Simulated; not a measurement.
# Optical response of a layer of BiAsP2 (model structure)

Aim: how much light one layer of BiAsP2 (model structure) absorbs, and at which energies. The cell was made here by substitution or stacking, whether or not such a phase is known.

Calculated with an electronic-structure code; DFT, PBE, plane-wave PAW, default files, scalar-relativistic, independent-particle optical response without local fields.

## (1) The starting structure

The cell holds 4 atoms: 1 Bi, 1 As and 2 P. Cell: a = 4.920 Å, b = 3.716 Å, c = 28.848 Å, α = 90.0°, β = 90.0°, γ = 90.0°. The As of the upper face replaced by Bi in a single layer of AsP. Vacuum lies along c. The height across the vacuum is the one that the program set for its solve, not the one typed.

## (2) Relaxation

Spectra hang on bond lengths, so the cell is first brought to its minimum.

This step: DFT, PBE, plane-wave PAW, default files, scalar-relativistic, relaxation.

Input file input.yaml:

```yaml
crystal:
  lattice:
    - [4.91995265, 0.0, 0.0]
    - [0.0, 3.71619514, 0.0]
    - [0.0, 0.0, 18.38614449]
  atoms:
    - { symbol: Bi, position: [0.65624906, 0.5, 0.5686367] }
    - { symbol: As, position: [0.47109354, 0.5, 0.4313633] }
    - { symbol: P, position: [0.0, 0.0, 0.56151753] }
    - { symbol: P, position: [0.12734261, 0.0, 0.43848247] }
  periodic: [true, true, false]
kpoints:
  mp_grid: { grid: [6, 7, 1] }
scf:
  occupations: { method: fermi_dirac, width: 0.05 }
hamiltonian:
  xc: pbe
  pseudopotentials: { kind: paw }
output:
  forces: true
  stress: true
relax:
  f_tol: 0.02
  max_steps: 50
  cell: {}
```

Launch:

```
$ dft run input.yaml --threads 4 --pin off --max-ram 8192MiB --backend cpu --events-out ev --progress --plain --runs-dir out
```

Numbers of over 12 decimals in the logs are rounded to 6 here.

Output:

```text
Warning: crystal.periodic: the lattice vector that does not repeat stood 0.000° off the slab's normal, 18.386 Å along it as the deck builds it. The run solves the slab on a vector along the normal, 28.848 Å long, with every atom where it was (on the deck's vector they left 15.86 Å outside them, and the widest stretch free of ions among them is 2.26 Å). A fractional position that the run reports is one of the run's ce [...]
crystal.periodic: the lattice vector that does not repeat stood 0.000° off the slab's normal, 18.386 Å along it as the deck builds it. The run solves the slab on a vector along the normal, 28.848 Å long, with every atom where it was (on the deck's vector they left 15.86 Å outside them, and the widest stretch free of ions among them is 2.26 Å). A fractional position that the run reports is one of the run's cell, which [...]
Engine: dft, x86_64-unknown-linux-gnu
Pseudopotentials: kind: paw
Pseudopotential: Bi, paw, valence charge 15, recommended cutoff 420 eV (normal), Bi.paw
Pseudopotential: As, paw, valence charge 15, recommended cutoff 420 eV (normal), As.paw
Pseudopotential: P, paw, valence charge 5, recommended cutoff 420 eV (normal), P.paw
Functional definition: PBE
  parameter kappa = 0.804
  parameter beta = 0.066725
  exchange = pbe_x(kappa = kappa, mu = beta*pi^2/3)
  correlation = pbe_c(beta = beta)
Crystal: 4 atoms, lattice volume = 527.440 Å³
Basis set: ecut = 420 eV, 10353 PW (Γ), exchange–correlation on 72×50×400 points (8 copies of the dense FFT grid, shifted against one another)
Bands: 24, of which v1, the nominal top of the filled ones, is band 20 counted from 1 (19 counted from 0)
Symmetry: 2 space group operations
Space group: Pm (ITA 6), of the structure as read, at distance tolerance 8.1e-5 Å
k-points: 16 of 42 (time reversal used)
Non-local potential: Bi, projectors of the file, l = 0: 2, l = 1: 2, l = 2: 2, l = 3: 2
Non-local potential: As, projectors of the file, l = 0: 2, l = 1: 2, l = 2: 3, l = 3: 1
Non-local potential: P, projectors of the file, l = 0: 2, l = 1: 2, l = 2: 2
PAW form: soft (Blöchl's): semilocal exchange-correlation on the pseudo side does not see the compensation charge
PAW one-centre angular grid: Bi, 590 points (default); XC on 64 Gauss nodes
PAW one-centre angular grid: As, 590 points (default); XC on 64 Gauss nodes
PAW one-centre angular grid: P, 110 points (default); XC on 64 Gauss nodes
Initial density: superposition of atomic densities (neutral atoms: chi_scale 0, normalization atom), corrected by the library's trained network
Initial wavefunctions: pseudopotential atomic-orbital guess
Functional: x = pbe(κ = 0.804, μ = 0.219515), c = pbe(β = 0.066725)
SCF iter   1: F=—  HF=-18763.134659 eV  |F-HF|=—  |Δ(HF+E_count)|=         —  Δρ=1.17e-3  dr2=4.36e-2  ethr=1.77e-3  ⟨swp⟩=11.9  Hψ=2630  notcnv=0
preconditioner: auto → Resta (q_TF=auto, 1.775 Å⁻¹)  ε∞=1.8  [insulator: Δε(μ)=1.042 eV  Ē_g=7.945 eV  σ=0.050 eV  W_gap=1.00  n_scr=48 (ndim 8)  ℏωp=7.2 eV  f_vac=0.764  D(μ)=0.00/eV (n_scr^D=0)  ε∞_Penn≈1.8  vacuum switching on, ρ_ref=4.6e-3 e/Å³]
SCF iter   2: F=—  HF=-18763.141353 eV  |F-HF|=—  |Δ(HF+E_count)|=   6.69e-3  Δρ=1.17e-3  dr2=1.00e-1  ethr=1.09e-4  ⟨swp⟩=4.9  Hψ=1058  notcnv=0
SCF iter   3: F=—  HF=-18763.131344 eV  |F-HF|=—  |Δ(HF+E_count)|=   1.00e-2  Δρ=3.41e-4  dr2=2.56e-3  ethr=1.09e-4  ⟨swp⟩=2.8  Hψ=538  notcnv=0
SCF iter   4: F=—  HF=-18763.131519 eV  |F-HF|=—  |Δ(HF+E_count)|=   1.76e-4  Δρ=1.68e-4  dr2=1.48e-4  ethr=6.39e-6  ⟨swp⟩=3.9  Hψ=708  notcnv=0
SCF iter   5: F=—  HF=-18763.131661 eV  |F-HF|=—  |Δ(HF+E_count)|=   1.42e-4  Δρ=4.23e-5  dr2=9.15e-6  ethr=3.71e-7  ⟨swp⟩=3.6  Hψ=886  notcnv=0
SCF iter   6: F=—  HF=-18763.131581 eV  |F-HF|=—  |Δ(HF+E_count)|=   7.99e-5  Δρ=1.15e-5  dr2=7.17e-7  ethr=2.29e-8  ⟨swp⟩=3.6  Hψ=828  notcnv=0
SCF iter   7: F=—  HF=-18763.131582 eV  |F-HF|=—  |Δ(HF+E_count)|=   6.01e-7  Δρ=4.02e-6  dr2=1.32e-7  ethr=2.50e-10  ⟨swp⟩=7.4  Hψ=1963  notcnv=0
SCF iter   8: F=-18763.131582 eV  HF=-18763.131582 eV  |F-HF|=1.05e-8  |Δ(HF+E_count)|=   1.41e-7  Δρ=1.65e-6  dr2=3.06e-8  ethr=2.50e-10  ⟨swp⟩=6.0  Hψ=1546  notcnv=0
SCF 1 converged in 8 iterations: F = -18763.131582 eV  dr2 = 3.06e-8
  greatest PAW one-centre occupation: 0.999 electrons in one spin orbital (limit 2), on the As atom at site 1 (counted from 0), in its partial waves of l = 2
relax step   1: F+E_penalty+E_count = -18763.13158190 eV  Δ(F+E_penalty+E_count) = +0.000e0 eV  max|allowed force component| = 2.068e0 eV/Å  Δτ_max = 0.0000 Å  P = +1.158 N/m  Ω = 527.440 Å³  fix = [c, alpha, beta]  reactions: c +0.000 N/m; beta +0.000 N/m/rad  (8 SCF iters, dr2 threshold 1.00e-7 eV, accepted)
Crystal: 4 atoms, lattice volume = 528.168 Å³
Basis set: ecut = 420 eV, 10381 PW (Γ), exchange–correlation on 72×50×400 points (8 copies of the dense FFT grid, shifted against one another)
Initial density: handed on by an earlier stage of this run
Initial wavefunctions: those handed on with the density
iter 1 solved again at ethr=4.65e-4 eV; its pass at ethr=3.10e-3 eV (dr2=1.86e-1 eV) is discarded
SCF iter   1: F=—  HF=-18763.417570 eV  |F-HF|=—  |Δ(HF+E_count)|=         —  Δρ=4.46e-3  dr2=1.89e-1  ethr=4.65e-4  ⟨swp⟩=2.2  Hψ=3295  notcnv=0
preconditioner: auto → Resta (q_TF=auto, 1.775 Å⁻¹)  ε∞=1.9  [insulator: Δε(μ)=0.718 eV  Ē_g=7.758 eV  σ=0.050 eV  W_gap=1.00  n_scr=48 (ndim 8)  ℏωp=7.2 eV  f_vac=0.757  D(μ)=0.00/eV (n_scr^D=0)  ε∞_Penn≈1.9  vacuum switching on, ρ_ref=4.4e-3 e/Å³]
SCF iter   2: F=—  HF=-18763.409475 eV  |F-HF|=—  |Δ(HF+E_count)|=   8.09e-3  Δρ=2.51e-3  dr2=2.71e-1  ethr=4.65e-4  ⟨swp⟩=5.3  Hψ=819  notcnv=0
SCF iter   3: F=—  HF=-18763.393307 eV  |F-HF|=—  |Δ(HF+E_count)|=   1.62e-2  Δρ=1.96e-3  dr2=8.69e-2  ethr=4.65e-4  ⟨swp⟩=4.6  Hψ=659  notcnv=0  defer=1
SCF iter   4: F=—  HF=-18763.386720 eV  |F-HF|=—  |Δ(HF+E_count)|=   6.59e-3  Δρ=1.03e-3  dr2=8.50e-3  ethr=2.17e-4  ⟨swp⟩=3.0  Hψ=576  notcnv=0
SCF iter   5: F=—  HF=-18763.386598 eV  |F-HF|=—  |Δ(HF+E_count)|=   1.22e-4  Δρ=2.93e-4  dr2=4.75e-4  ethr=2.13e-5  ⟨swp⟩=2.3  Hψ=528  notcnv=0
SCF iter   6: F=—  HF=-18763.386735 eV  |F-HF|=—  |Δ(HF+E_count)|=   1.37e-4  Δρ=5.90e-5  dr2=2.41e-5  ethr=1.19e-6  ⟨swp⟩=3.1  Hψ=746  notcnv=0
SCF iter   7: F=—  HF=-18763.386639 eV  |F-HF|=—  |Δ(HF+E_count)|=   9.59e-5  Δρ=1.51e-5  dr2=2.53e-6  ethr=6.04e-8  ⟨swp⟩=2.8  Hψ=672  notcnv=0
SCF iter   8: F=-18763.386639 eV  HF=-18763.386639 eV  |F-HF|=2.73e-8  |Δ(HF+E_count)|=   3.62e-7  Δρ=5.33e-6  dr2=2.05e-7  ethr=1.00e-9  ⟨swp⟩=7.9  Hψ=2065  notcnv=0
SCF 2 converged in 8 iterations: F = -18763.386639 eV  dr2 = 2.05e-7
[...]
relax step   3: F+E_penalty+E_count = -18763.46714361 eV  Δ(F+E_penalty+E_count) = -8.050e-2 eV  max|allowed force component| = 4.951e-1 eV/Å  Δτ_max = 0.1521 Å  P = -0.398 N/m  Ω = 524.659 Å³  energy of the carried Pulay correction = +8.641e-5 eV  fix = [c, alpha, beta]  reactions: c +0.000 N/m; beta -0.000 N/m/rad  (8 SCF iters, dr2 threshold 4.00e-7 eV, accepted)
[... from here on, the SCF cycles and remarks between the steps are left out ...]
relax step   4: F+E_penalty+E_count = -18763.50979215 eV  Δ(F+E_penalty+E_count) = -4.265e-2 eV  max|allowed force component| = 1.156e-1 eV/Å  Δτ_max = 0.0844 Å  P = -0.322 N/m  Ω = 518.768 Å³  energy of the carried Pulay correction = +2.710e-4 eV  fix = [c, alpha, beta]  reactions: c +0.000 N/m; beta -0.000 N/m/rad  (7 SCF iters, dr2 threshold 4.00e-7 eV, accepted)
relax step   5: F+E_penalty+E_count = -18763.51593429 eV  Δ(F+E_penalty+E_count) = -6.142e-3 eV  max|allowed force component| = 6.878e-2 eV/Å  Δτ_max = 0.0211 Å  P = -0.154 N/m  Ω = 515.080 Å³  energy of the carried Pulay correction = +3.876e-4 eV  fix = [c, alpha, beta]  reactions: c +0.000 N/m; beta -0.000 N/m/rad  (7 SCF iters, dr2 threshold 4.00e-7 eV, accepted)
relax step   6: F+E_penalty+E_count = -18763.52215827 eV  Δ(F+E_penalty+E_count) = -6.224e-3 eV  max|allowed force component| = 8.783e-2 eV/Å  Δτ_max = 0.0283 Å  P = +0.057 N/m  Ω = 508.839 Å³  energy of the carried Pulay correction = +5.868e-4 eV  fix = [c, alpha, beta]  reactions: c +0.000 N/m; beta -0.000 N/m/rad  (6 SCF iters, dr2 threshold 2.96e-7 eV, accepted)
relax step   7: F+E_penalty+E_count = -18763.52499129 eV  Δ(F+E_penalty+E_count) = -2.833e-3 eV  max|allowed force component| = 7.899e-2 eV/Å  Δτ_max = 0.0227 Å  P = +0.127 N/m  Ω = 504.183 Å³  energy of the carried Pulay correction = +7.370e-4 eV  fix = [c, alpha, beta]  reactions: c -0.000 N/m; beta +0.000 N/m/rad  (6 SCF iters, dr2 threshold 4.00e-7 eV, accepted)
relax step   8: F+E_penalty+E_count = -18763.52668458 eV  Δ(F+E_penalty+E_count) = -1.693e-3 eV  max|allowed force component| = 6.728e-2 eV/Å  Δτ_max = 0.0164 Å  P = +0.138 N/m  Ω = 500.307 Å³  energy of the carried Pulay correction = +8.631e-4 eV  fix = [c, alpha, beta]  reactions: c -0.000 N/m; beta +0.000 N/m/rad  (6 SCF iters, dr2 threshold 3.90e-7 eV, accepted)
relax step   9: F+E_penalty+E_count = -18763.52715990 eV  Δ(F+E_penalty+E_count) = -4.753e-4 eV  max|allowed force component| = 5.710e-2 eV/Å  Δτ_max = 0.0282 Å  P = +0.138 N/m  Ω = 498.597 Å³  energy of the carried Pulay correction = +9.191e-4 eV  fix = [c, alpha, beta]  reactions: c +0.000 N/m; beta +0.000 N/m/rad  (6 SCF iters, dr2 threshold 2.83e-7 eV, accepted)
relax step  10: F+E_penalty+E_count = -18763.52802136 eV  Δ(F+E_penalty+E_count) = -8.615e-4 eV  max|allowed force component| = 1.369e-2 eV/Å  Δτ_max = 0.0134 Å  P = -0.014 N/m  Ω = 499.165 Å³  energy of the carried Pulay correction = +9.005e-4 eV  fix = [c, alpha, beta]  reactions: c +0.000 N/m; beta +0.000 N/m/rad  (6 SCF iters, dr2 threshold 2.04e-7 eV, accepted)
Basis set: ecut = 420 eV, 9755 PW (Γ), exchange–correlation on 64×54×400 points (8 copies of the dense FFT grid, shifted against one another)
Initial wavefunctions: pseudopotential atomic-orbital guess (no wavefunctions were taken with the density)
iter 1 solved again at ethr=5.35e-7 eV; its pass at ethr=3.10e-3 eV (dr2=2.14e-4 eV) is discarded
SCF iter   1: F=—  HF=-18763.527230 eV  |F-HF|=—  |Δ(HF+E_count)|=         —  Δρ=3.01e-5  dr2=7.53e-7  ethr=5.35e-7  ⟨swp⟩=6.2  Hψ=4448  notcnv=0
preconditioner: auto → Resta (q_TF=auto, 1.791 Å⁻¹)  ε∞=1.9  [insulator: Δε(μ)=0.591 eV  Ē_g=7.963 eV  σ=0.050 eV  W_gap=0.99  n_scr=48 (ndim 8)  ℏωp=7.4 eV  f_vac=0.759  D(μ)=0.01/eV (n_scr^D=0)  ε∞_Penn≈1.9  vacuum switching on, ρ_ref=4.6e-3 e/Å³]
SCF iter   2: F=—  HF=-18763.527320 eV  |F-HF|=—  |Δ(HF+E_count)|=   9.02e-5  Δρ=1.53e-5  dr2=6.37e-7  ethr=1.88e-9  ⟨swp⟩=3.2  Hψ=900  notcnv=0
SCF iter   3: F=—  HF=-18763.527389 eV  |F-HF|=—  |Δ(HF+E_count)|=   6.84e-5  Δρ=8.85e-6  dr2=2.47e-6  ethr=1.59e-9  ⟨swp⟩=3.2  Hψ=655  notcnv=0  recentre
SCF iter   4: F=—  HF=-18763.527411 eV  |F-HF|=—  |Δ(HF+E_count)|=   2.25e-5  Δρ=3.23e-6  dr2=1.37e-8  ethr=1.59e-9  ⟨swp⟩=2.2  Hψ=471  notcnv=0
SCF iter   5: F=—  HF=-18763.527420 eV  |F-HF|=—  |Δ(HF+E_count)|=   9.17e-6  Δρ=5.58e-7  dr2=9.24e-10  ethr=3.43e-11  ⟨swp⟩=3.8  Hψ=897  notcnv=0
SCF iter   6: F=—  HF=-18763.527421 eV  |F-HF|=—  |Δ(HF+E_count)|=   2.17e-7  Δρ=1.68e-7  dr2=9.07e-11  ethr=2.31e-12  ⟨swp⟩=3.0  Hψ=841  notcnv=0
SCF iter   7: F=-18763.527421 eV  HF=-18763.527421 eV  |F-HF|=3.50e-9  |Δ(HF+E_count)|=   1.88e-9  Δρ=4.69e-8  dr2=1.64e-11  ethr=1.00e-12  ⟨swp⟩=10.4  Hψ=2762  notcnv=0
SCF 11 converged in 7 iterations: F = -18763.527421 eV  dr2 = 1.64e-11
relax step  11: F+E_penalty+E_count = -18763.52742054 eV  Δ(F+E_penalty+E_count) = +6.008e-4 eV  max|allowed force component| = 1.371e-2 eV/Å  Δτ_max = 0.0000 Å  P = -0.017 N/m  Ω = 499.165 Å³  fix = [c, alpha, beta]  reactions: c +0.000 N/m; beta -0.000 N/m/rad  stress off target by 3.42e-2 N/m on what of the cell is left free  SCF on the basis re-selected at this cell (its energy is not comparable with the rows above)  (7 SCF iters)
basis re-selected at this cell: Δ(F+E_penalty+E_count) = +6.008e-4 eV, ΔP = -0.003 N/m vs the last step (what re-selecting the basis moved, of the pressure what is left beyond the Pulay correction that the steps carried, after the strain that the cell walked since its last selection, with what the two solves' SCF thresholds leave and, on support functions, any second-order correction that the steps lacked; it is no measure of the basis error at this ecutwfc). The dense FFT grid was sized anew with the basis: this SCF ran on 32×27×200 points, the steps before it on 36×25×200, so part of this shift can come from that change (see relax.cell in the input reference). [rest of the remark cut]
SCF converged after 7 iterations
Free energy (F): -18763.527421 eV
Harris-Foulkes:  -18763.527421 eV  (|F-HF|=3.50e-9)
Internal energy: -18763.527266 eV  (E = F + TS)
E sigma→0 (E₀):  -18763.527343 eV
Entropy (-TS):   -0.000154 eV (-0.039 meV/atom)
Fermi energy:    -3.987540 eV
--- Per-component energies (eV) ---
  E_band       = -871.254678
  E_kinetic    = 541.775538
  E_local      = -50845.548973  (includes V_loc(G=0)·N_el)
  E_nonlocal   = -42.693812
  E_hartree    = 24942.734092
  E_xc         = -351.150846
  E_vxc        = -341.755405  (∫ρ·V_xc dr)
  E_paw        = -13636.680066  (= ΣΔE_a)
  E_vpaw       = -68.499714  (= ΣTr[D̂ρ^β])
  E_aug_tail   = -0.000419  (compensation charges beyond the density's cutoff)
  E_ewald      = 20628.037219
  E_smearing   = -0.000154  (= −TS)
  E_closure    = 0.000000  (closes the sum)
  Σ components = -18763.527421   (vs F -18763.527421, Δ=0.00e0)
--- Forces (eV/Å), atoms counted from 1 ---
  atom   1  Bi    -0.00307048     0.00000000    -0.00787775
  atom   2  As     0.01370933     0.00000000     0.00962960
  atom   3  P      0.00192838     0.00000000    -0.00013681
  atom   4  P     -0.01256748     0.00000000    -0.00161494
  max |Σ_I F_I| component: 2.49e-7 eV/Å
--- 2D stress c σ (N/m, compression-positive) ---
       -0.000591       0.000000       0.000000
        0.000000      -0.034195       0.000000
        0.000000       0.000000      -0.000000
  P = ½ c Tr σ = -0.0174 N/m
--- Relaxed structure (10 steps of the walk, 10 accepted, 1 SCFs on fresh bases) ---
  F+E_penalty+E_count = -18763.52742054 eV   max|allowed force component| = 1.371e-2 eV/Å   (the final SCF, on the basis selected at the relaxed cell)
  cell:  # Å, volume = 499.1646 Å³
    - [4.601219, 2.8859469602439956e-17, 0]
    - [2.1798466023766528e-17, 3.760602, 0]
    - [0, 0, 28.847857]
  atoms:
    - { symbol: Bi, position: [0.635485, 0.5, 0.368158] }
    - { symbol: As, position: [0.460235, 0.5, 0.274500] }
    - { symbol: P, position: [0.037956, -5.5788988747252915e-18, 0.353530] }
    - { symbol: P, position: [0.121009, 9.308788266239194e-19, 0.278509] }
```

It took 39 s on 4 threads of Intel Xeon Platinum 8488C (Sapphire Rapids), shared host; peak memory 0.87 GiB; 2.4 min of CPU time.

With the open boundary the program solves in a cell lengthened to 28.8 Å along the normal; volumes below are of that cell.

Step by step:

| step | energy less that of the first step (eV) | largest force component (eV/Å) | volume (Å³) |
| --- | --- | --- | --- |
| 1 | 0.0000 | 2.0682 | 527.44 |
| 2 | -0.2551 | 0.7512 | 528.17 |
| 3 | -0.3356 | 0.4951 | 524.66 |
| 4 | -0.3782 | 0.1156 | 518.77 |
| 5 | -0.3844 | 0.0688 | 515.08 |
| 6 | -0.3906 | 0.0878 | 508.84 |
| 7 | -0.3934 | 0.0790 | 504.18 |
| 8 | -0.3951 | 0.0673 | 500.31 |
| 9 | -0.3956 | 0.0571 | 498.60 |
| 10 | -0.3964 | 0.0137 | 499.16 |
| 11* | -0.3958 | 0.0137 | 499.16 |

Relaxation steps marked * repeat the geometry before them on a plane-wave basis chosen anew for their cell, so energy and pressure can jump there.

Forces are held to the 2 operations that the run works with; a distortion that breaks them can't arise in this run.

| cell as run | before | after | change |
| --- | --- | --- | --- |
| a (Å) | 4.920 | 4.601 | -6.5 % |
| b (Å) | 3.716 | 3.761 | +1.2 % |

The atoms that moved most (Å, along periodic axes as changes of fractional coordinates times the final cell, across vacuum about the mean position):

| atom | dx | dy | dz | length |
| --- | --- | --- | --- | --- |
| P3 | 0.175 | 0.000 | -0.126 | 0.215 |
| Bi1 | -0.096 | 0.000 | 0.166 | 0.191 |
| As2 | -0.050 | 0.000 | -0.012 | 0.051 |
| P4 | -0.029 | 0.000 | -0.028 | 0.040 |

Final coordinates:

```xyz
4
Lattice="4.6012 0.0000 0.0000 0.0000 3.7606 0.0000 0.0000 0.0000 28.8479" Properties=species:S:1:pos:R:3
Bi    2.9240    1.8803   10.6206
As    2.1176    1.8803    7.9187
P     0.1746    0.0000   10.1986
P     0.5568    0.0000    8.0344
```

The relaxation ends with a largest force component of 0.014 eV/Å.

(Continued in part 2 of 2.)

[Logs are printed without paths, hosts, clocks, repeated set-up lines and the standing remarks that a program may print on its own settings, such as how far it seeks lower states.]

[Hosts, paths, dates, database ids (printed as entryN), source tags and the programs' standing remarks are cut or masked in the printed files.]
